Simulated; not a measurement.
# MnBr2 (model structure) sheet: optical absorption, part 2 of 2

Aim: how much light one layer of MnBr2 (model structure) absorbs, and at which energies. The structure is a model built here, which may or may not match a known phase.

DFT, PBE+U, plane-wave PAW, default files, scalar-relativistic, independent-particle optical response without local fields.

So far: The structure; Relaxation.

**3. Ground state and bands**

First the ground state: is it a metal or has it a gap?

This step: DFT, PBE+U, plane-wave PAW, default files, scalar-relativistic, ground state.

The cell differs from the one that the last finished run ended in (c 30.061 → 18.040 Å).

input.yaml

```yaml
crystal:
  lattice:
    - [3.9428480698, 0.0, 0.0]
    - [-1.9714240349, 3.4146065917, 0.0]
    - [0.0, 0.0, 18.04]
  atoms:
    - { symbol: Br, position: [0.0, 0.0, 0.58433049] }
    - { symbol: Br, position: [0.6666666667, 0.3333333333, 0.41566951] }
    - { symbol: Mn, position: [0.3333333333, 0.6666666667, 0.5], spin: 4.0 }
magnetization:
  spin_polarized: true
kpoints:
  mp_grid: { grid: [8, 8, 1] }
  band_path:
    path:
      - [0.0, 0.0, 0.0]
      - [0.5, 0.0, 0.0]
      - [0.33333333, 0.33333333, 0.0]
      - [0.0, 0.0, 0.0]
    npoints: 20
scf:
  occupations: { method: fermi_dirac, width: 0.05 }
  n_extra_bands: 9
hamiltonian:
  xc: pbe
  pseudopotentials: { kind: paw }
  hubbard: [{ species: Mn, l: d, u_eff: 3.9 }]
output:
  forces: true
  stress: true
  populations: true
  write_bands: true
```

Command:

```bash
> dft run input.yaml --threads 4 --pin off --max-ram 8192MiB --backend cpu --events-out ev --progress --plain --runs-dir out
```

Numbers of over 12 decimals in the logs are rounded to 6 here.

Output:

```text
[...]
Crystal: 3 atoms, lattice volume = 242.877 Å³
Basis set: ecut = 420 eV, 4789 PW (Γ), exchange–correlation on 54×54×250 points (8 copies of the dense FFT grid, shifted against one another)
Bands: 24, of which v1, the nominal top of the filled ones, is band 15 counted from 1 (14 counted from 0)
Symmetry: 12 space group operations
[...]
k-points: 10 of 64
[...]
Starting moments: Σ|m| = 4 μB on 1 of 3 sites
[...]
SCF iter   1: F=—  HF=-9466.431350 eV  |F-HF|=—  |Δ(HF+E_count)|=         —  Δρ=2.62e-2 (↑2.62e-2 ↓1.89e-2)  dr2=5.42e-1  dr2_m=1.03e0  M=5.000 μB ∫|m|=5.000 μB  β_m=1.00  ethr=1.99e-3  ⟨swp⟩=1.4  Hψ=3486  notcnv=0
[...]
spin=Collinear: Resta preconditioning applied to the charge; magnetization (m = ρ↑ − ρ↓) channel mixes plain (no charge-response kernel on spin).
SCF iter   2: F=—  HF=-9466.399320 eV  |F-HF|=—  |Δ(HF+E_count)|=   3.20e-2  Δρ=4.81e-3 (↑4.28e-3 ↓4.81e-3)  dr2=2.01e-1  dr2_m=1.26e-3  M=5.000 μB ∫|m|=5.001 μB  β_m=1.00  ethr=1.87e-3  ⟨swp⟩=2.5  Hψ=900  notcnv=0  defer=2
[...]
SCF iter  13: F=-9467.021045 eV  HF=-9467.021045 eV  |F-HF|=3.07e-10  |Δ(HF+E_count)|=   2.16e-9  Δρ=2.88e-7 (↑2.88e-7 ↓2.57e-7)  dr2=1.29e-10  dr2_m=1.23e-10  M=5.000 μB ∫|m|=5.001 μB  ethr=1.89e-11  ⟨swp⟩=2.1  Hψ=1434  notcnv=0
SCF 1 converged in 13 iterations: F = -9467.021045 eV  dr2 = 1.29e-10
[...]
NSCF: frozen V_eff on 61 k-points
SCF converged after 13 iterations
an eigenvalue changed by more than its tolerance at an iteration that met the thresholds in force, so the SCF went on 1 time: the last check found none over its tolerance
Magnetization: 5.0000 μB (17.0000 up, 12.0000 down)
Absolute magnetization: 5.0012 μB (∫|ρ↑−ρ↓|, with the PAW one-centre terms)
[...]
Per-site moments (μB) at R_I (Å): [(0.048414, 1.129409), (0.048414, 1.129409), (4.592338, 1.129409)]
Free energy (F): -9467.021045 eV
[...]
Internal energy: -9467.021045 eV  (E = F + TS)
E sigma→0 (E₀):  -9467.021045 eV
Fermi energy:    -1.354600 eV
[...]
--- Forces (eV/Å), atoms counted from 1 ---
  atom   1  Br     0.00000000    -0.00000000     0.00284985
  atom   2  Br    -0.00000000     0.00000000    -0.00284985
  atom   3  Mn     0.00000000     0.00000000     0.00000000
  max |Σ_I F_I| component: 0.00e0 eV/Å
--- Stress (GPa, compression-positive) ---
        0.004152       0.000000       0.000000
       -0.000000       0.004152       0.000000
        0.000000      -0.000000       0.005753
  P = ⅓ Tr σ = 0.0047 GPa (0.047 kbar)
--- Band table (eV; the first three rows and the last of 20) ---
  k-point 0 ↑: bands = [... 11 lower, -5.8867, -4.2389, -3.9095, -3.9095, -3.1749, -3.1749, 0.5186, 1.9744, ... 5 higher]
  k-point 1 ↑: bands = [... 11 lower, -5.9811, -4.3137, -4.1435, -4.0325, -3.5871, -3.2165, 1.0167, 2.5509, ... 5 higher]
  k-point 2 ↑: bands = [... 11 lower, -6.2199, -5.0373, -4.4193, -4.3663, -3.7988, -3.2722, 1.6831, 2.7960, ... 5 higher]
  k-point 9 ↓: bands = [... 11 lower, -4.4733, 0.9373, 1.1139, 1.1287, 1.3428, 1.3866, 3.2007, 4.5569, ... 5 higher]
Occupation matrices written to <dir>
--- Löwdin populations: 3 sites ---
  site symbol       q [e]    m [muB]
     0     Br      7.5024     0.0841
     1     Br      7.5024     0.0841
     2     Mn     13.8327     4.8020
  spilling = 0.005604 (of n_electrons = 29.000000)
```

It took 8.7 s on 4 threads of Intel Xeon Platinum 8259CL at 2.50GHz (Skylake/Cascade Lake), shared host; peak memory 0.79 GiB; 31 s of CPU time.

In the SCF lines HF is the Harris–Foulkes energy and dr2 the Hartree energy of the density residual, in eV; the loop may stop once dr2 is under the threshold and the program's other checks hold. Hψ counts applications of the Hamiltonian.

This step gave:

- free energy: -9467.0210 eV
- Fermi energy: -1.355 eV
- gap by band count: 3.640 eV
- magnetization: 5 μB
- absolute magnetization: 5.001 μB
- site moments: 0.04841, 0.04841, 4.592 μB
- electrons: 29
- symmetry operations: 12
- gap on the k-mesh: 3.640 eV
- gap on the path: 3.640 eV

There is a gap, 3.64 eV on the path, so no carriers' term is needed.

Both spins together. The electronic bands at the labelled points (eV, zero at the Fermi level; v1 is the highest filled band, c1 the lowest empty one):

| point | v4 | v3 | v2 | v1 | c1 | c2 | c3 | c4 |
| --- | --- | --- | --- | --- | --- | --- | --- | --- |
| Γ | -2.48 | -2.48 | -1.82 | -1.82 | 1.87 | 2.11 | 2.15 | 2.15 |
| halfway | -2.83 | -2.75 | -2.44 | -1.92 | 1.98 | 2.45 | 2.49 | 2.53 |
| M | -3.17 | -3.13 | -2.13 | -1.95 | 1.82 | 2.50 | 2.54 | 2.60 |
| halfway | -3.27 | -3.10 | -2.26 | -2.14 | 2.11 | 2.46 | 2.52 | 2.75 |
| K | -3.18 | -3.18 | -2.29 | -2.29 | 2.36 | 2.48 | 2.48 | 2.69 |
| halfway | -2.92 | -2.77 | -2.28 | -2.21 | 2.24 | 2.25 | 2.48 | 2.59 |
| Γ | -2.48 | -2.48 | -1.82 | -1.82 | 1.87 | 2.11 | 2.15 | 2.15 |

**4. Spectrum**

With the density converged, the vertical transitions are summed over the zone.

This step: DFT, PBE+U, plane-wave PAW, default files, scalar-relativistic, independent-particle optical response without local fields.

input.yaml, the sections that differ from step 3:

```yaml
kpoints:
  mp_grid: { grid: [8, 8, 1] }
scf:
  occupations: { method: gaussian, width: 0.02 }
output:
  optics:
    e_range: [0, 10]
    de: 0.05
    sigma: 0.05
    nscf_kmesh: { grid: [15, 15, 1] }
    bands: { spectra_wanted_up_to: 10 }
# crystal, magnetization, hamiltonian: as in step 3
```

Output:

```text
[...]
Crystal: 3 atoms, lattice volume = 242.877 Å³
Basis set: ecut = 420 eV, 4789 PW (Γ)
Bands: 21, of which v1, the nominal top of the filled ones, is band 15 counted from 1 (14 counted from 0)
Symmetry: 12 space group operations
[...]
k-points: 10 of 64
[...]
Starting moments: Σ|m| = 4 μB on 1 of 3 sites
[...]
SCF iter  14: F=-9467.021094 eV  HF=-9467.021094 eV  |F-HF|=0.00e0  |Δ(HF+E_count)|=  3.77e-10  Δρ=3.81e-8 (↑3.81e-8 ↓2.46e-8)  dr2=2.20e-12  dr2_m=1.70e-12  M=5.000 μB ∫|m|=5.001 μB  ethr=1.00e-12  ⟨swp⟩=2.1  Hψ=1416  notcnv=0
SCF 1 converged in 14 iterations: F = -9467.021094 eV  dr2 = 2.20e-12
[...]
output.optics: what the bands over the 39 summed would add to eps1, eps2 and the energy-loss function is held between a lower and an upper bound (10 Lanczos steps). eps1, eps2 and their loss function (loss_summed_bands) are given on every row as the summed bands alone make them. Along an axis, on a row where the two bounds hold the loss function to about 1 % of the greater of itself and 0.5 % of |1/eps|, its cell (loss_completed) is given, with the completed eps1 and eps2 that it is formed of (a cell that is left empty reads nan in the table and null in the record). The two bounds hold it so along every axis on all 201 rows up to 10.000 eV. [rest of the remark cut]
SCF converged after 14 iterations
Magnetization: 5.0000 μB (17.0000 up, 12.0000 down)
Absolute magnetization: 5.0012 μB (∫|ρ↑−ρ↓|, with the PAW one-centre terms)
[...]
Per-site moments (μB) at R_I (Å): [(0.048414, 1.129409), (0.048414, 1.129409), (4.592338, 1.129409)]
Free energy (F): -9467.021094 eV
[...]
Internal energy: -9467.021094 eV  (E = F + TS)
E sigma→0 (E₀):  -9467.021094 eV
Fermi energy:    -1.354934 eV
[...]
--- Band table (eV; the first three rows and the last of 20) ---
  k-point 0 ↑: bands = [... 11 lower, -5.8867, -4.2389, -3.9095, -3.9095, -3.1749, -3.1749, 0.5186, 1.9744, ... 2 higher]
  k-point 1 ↑: bands = [... 11 lower, -5.9811, -4.3137, -4.1435, -4.0325, -3.5871, -3.2165, 1.0167, 2.5510, ... 2 higher]
  k-point 2 ↑: bands = [... 11 lower, -6.2199, -5.0373, -4.4193, -4.3663, -3.7988, -3.2722, 1.6831, 2.7961, ... 2 higher]
  k-point 9 ↓: bands = [... 11 lower, -4.4733, 0.9373, 1.1139, 1.1287, 1.3427, 1.3866, 3.2007, 4.5569, ... 2 higher]
Occupation matrices written to <dir>
```

The job ended after 45 s (4 threads; peak memory 1.2 GiB; 2.8 min of CPU time).

Numbers from this step:

| Property | Result |
| --- | --- |
| static polarisability along x | 1.649 Å |
| onset (0.5 % absorbance, or the direct gap if higher) | 4.406 eV |
| strongest absorbance peak | 6.170 eV |
| peak absorbance | 22.57 % |
| least direct gap on the mesh | 3.693 eV |
| bands summed | 39 |
| spectra valid up to | 14.40 eV |
| program's estimate of the k-sum error in Im epsilon | 0.12 % |
| electrons in the f-sum | 15.97 |

The absorbance of the free sheet, E ∥ x or y has structure finer than the step of the table below, so its rows give means over 0.25 eV, whole bins alone (the curve runs from 0 to 10 eV). Peaks (eV: height): 5.300: 13.2, 6.150: 22.1, 7.750: 14.8, 8.700: 11.8.

The absorbance of the free sheet, E ∥ x or y by photon energy; means over each step:

| photon energy (eV) | absorbance of the free sheet, E ∥ x or y (%) |
| --- | --- |
| 3.50 | 2.7e-5 |
| 3.75 | 0.0161 |
| 4.00 | 0.0630 |
| 4.25 | 0.128 |
| 4.50 | 1.57 |
| 4.75 | 4.94 |
| 5.00 | 4.21 |
| 5.25 | 10.4 |
| 5.50 | 8.29 |
| 5.75 | 6.90 |
| 6.00 | 10.3 |
| 6.25 | 17.6 |
| 6.50 | 10.2 |
| 6.75 | 7.32 |
| 7.00 | 7.49 |
| 7.25 | 9.58 |
| 7.50 | 12.2 |
| 7.75 | 13.5 |
| 8.00 | 12.4 |
| 8.25 | 9.52 |
| 8.50 | 8.57 |
| 8.75 | 11.1 |
| 9.00 | 11.2 |
| 9.25 | 10.8 |
| 9.50 | 9.74 |
| 9.75 | 9.01 |

The Im polarisability per area, E ∥ x or y has structure finer than the step of the table below, so its rows give means over 0.25 eV, whole bins alone (the curve runs from 0 to 10 eV). Peaks (eV: height): 5.300: 4.53, 6.150: 7.43, 7.750: 3.55.

Im polarisability per area, E ∥ x or y against photon energy; means over each step:

photon energy (eV), Im polarisability per area, E ∥ x or y (Å) and a bar:
```
     3.50       0.00 
     3.75       0.01 
     4.00       0.02 
     4.25       0.05 
     4.50       0.56 ###
     4.75       1.72 #########
     5.00       1.39 ########
     5.25       3.51 ###################
     5.50       2.60 ##############
     5.75       2.03 ###########
     6.00       3.10 #################
     6.25       5.52 ##############################
     6.50       2.77 ###############
     6.75       1.84 ##########
     7.00       1.82 ##########
     7.25       2.31 #############
     7.50       2.91 ################
     7.75       3.18 #################
     8.00       2.80 ###############
     8.25       2.01 ###########
     8.50       1.74 #########
     8.75       2.24 ############
     9.00       2.21 ############
     9.25       2.06 ###########
     9.50       1.79 ##########
     9.75       1.60 #########
```

Table of Re polarisability per area, E ∥ x or y by photon energy:

| photon energy (eV) | Re polarisability per area, E ∥ x or y (Å) |
| --- | --- |
| 0.00 | 1.65 |
| 0.25 | 1.65 |
| 0.50 | 1.66 |
| 0.75 | 1.67 |
| 1.00 | 1.68 |
| 1.25 | 1.70 |
| 1.50 | 1.73 |
| 1.75 | 1.76 |
| 2.00 | 1.80 |
| 2.25 | 1.84 |
| 2.50 | 1.90 |
| 2.75 | 1.96 |
| 3.00 | 2.04 |
| 3.25 | 2.15 |
| 3.50 | 2.28 |
| 3.75 | 2.45 |
| 4.00 | 2.69 |
| 4.25 | 3.07 |
| 4.50 | 3.78 |
| 4.75 | 3.46 |
| 5.00 | 3.24 |
| 5.25 | 4.12 |
| 5.50 | 1.67 |
| 5.75 | 2.34 |
| 6.00 | 3.69 |
| 6.25 | -0.630 |
| 6.50 | -0.455 |
| 6.75 | 0.248 |
| 7.00 | 1.02 |
| 7.25 | 1.66 |
| 7.50 | 0.936 |
| 7.75 | 0.152 |
| 8.00 | -0.259 |
| 8.25 | -0.411 |
| 8.50 | -0.0970 |
| 8.75 | 0.0619 |
| 9.00 | -0.0621 |
| 9.25 | -0.397 |
| 9.50 | -0.202 |
| 9.75 | -0.305 |
| 10.00 | 0.433 |

**5. Summary of results**

| Item | Value |
| --- | --- |
| gap on the path | 3.64 eV |
| static polarisability along x | 1.65 Å |
| onset (0.5 % absorbance, or the direct gap if higher) | 4.41 eV |
| strongest absorbance peak | 6.17 eV |
| peak absorbance | 22.6 % |

What this shows: At this level (PBE+U, independent particles) the MnBr2 sheet has a static in-plane polarisability of 1.65 Å and absorbs 0.0 % of green light at normal incidence. The absorbance passes 0.5 % only at 4.41 eV, 0.71 eV above the least direct gap: the lowest transitions are weak or forbidden for this polarisation, or few states take part. In the base run the highest peak of the absorbance is 22.6 % of normally incident light, at 6.17 eV (E ∥ x, up to 10 eV). Excitons and phonon-assisted transitions are missing, and so are local fields. In the base run ε includes the program's bounded estimate of what the bands above those summed add. The magnetic state comes from one start and need not be the lowest. In the base run the cell is 18.0 Å high, and the in-plane polarisability is (ε − 1) times that height over 4π; a run in another cell uses its own height.

[Logs are printed without paths, hosts, clocks, repeated set-up lines and the standing remarks that a program may print on its own settings, such as how far it seeks lower states.]

[Hosts, paths, dates, database ids (printed as entryN), source tags and the programs' standing remarks are cut or masked in the printed files.]
